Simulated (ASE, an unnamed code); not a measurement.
# Settings and their price: Cs2ThCl6 (P-3m1) (72 atoms)

The cell holds 72 atoms: 16 Cs, 8 Th and 48 Cl. Cell: a = 15.228 Å, b = 15.228 Å, c = 12.076 Å, α = 90.0°, β = 90.0°, γ = 120.0°. It derives from Cs2ThCl6 (P-3m1), repeated 2×2×2. Cs2ThCl6, space group P-3m1, structure from the Crystallography Open Database, 2 x 2 x 2 conventional cells; every coordinate displaced by a Gaussian of 0.01 Å.

Geometry: as built.

Reference run: Kohn-Sham DFT, PBE, norm-conserving pseudopotentials, plane waves (unnamed code), cutoff 950 eV, Γ point, fixed occupations.

| Item | Value |
| --- | --- |
| r.m.s. force component | 0.5675 eV/Å |
| pressure | -1.709 GPa |
| gap (highest filled to lowest empty level) | 3.822 eV |
| SCF cycles | 15 |
| time | 91 s on 4 threads of AMD EPYC 9R45, shared host |

Q: Estimate how much each variant changes the results, and its time and memory.
- cutoff 570 eV
- cutoff 760 eV
- dispersion D3(BJ)
- cutoff 1187 eV

Differences are against the plane-wave reference (Kohn-Sham DFT, PBE, norm-conserving pseudopotentials, plane waves), whose r.m.s. force component is 0.568 eV/Å. Energies are set beside the reference only for runs with its functional, potentials and electron count. The program adds a Pulay correction for the finite basis to its stress, so pressure follows the cutoff otherwise than in a code without one. Times are for 4 threads of AMD EPYC 9R45, shared host. The reference's time includes the DOS and grids, which some other runs skip.

```
              run  Δ force, r.m.s. (meV/Å)  share of r.m.s. force (%)  Δ energy (meV/atom)  Δ pressure (GPa)  Δ gap (eV)  cycles     time  host memory (GiB)
        reference                        -                          -                    -                 -           -      15     91 s                8.2
    cutoff 570 eV                     4.03                       0.71                  115           -0.0151       0.514      14     27 s                4.0
    cutoff 760 eV                    0.788                      0.139                 1.81            -0.004      0.0339      16     55 s                6.0
dispersion D3(BJ)                     5.34                      0.942                    -            -0.980     -1.0e-4      17     94 s                8.0
   cutoff 1187 eV                    0.018                     0.0032              -0.0816           -3.0e-4     -4.0e-4      17  2.1 min                 11
```

The change to dispersion D3(BJ) moves the forces by 5.3 meV/Å r.m.s. (0.94 %). Among numerical settings the force difference runs from 0.018 meV/Å (cutoff 1187 eV) to 4.0 meV/Å (cutoff 570 eV). 

[Logs are printed without paths, hosts, clocks, repeated set-up lines and the standing remarks that a program may print on its own settings, such as how far it seeks lower states.]

[Hosts, paths, dates, database ids (printed as entryN), source tags and the programs' standing remarks are cut or masked in the printed files.]
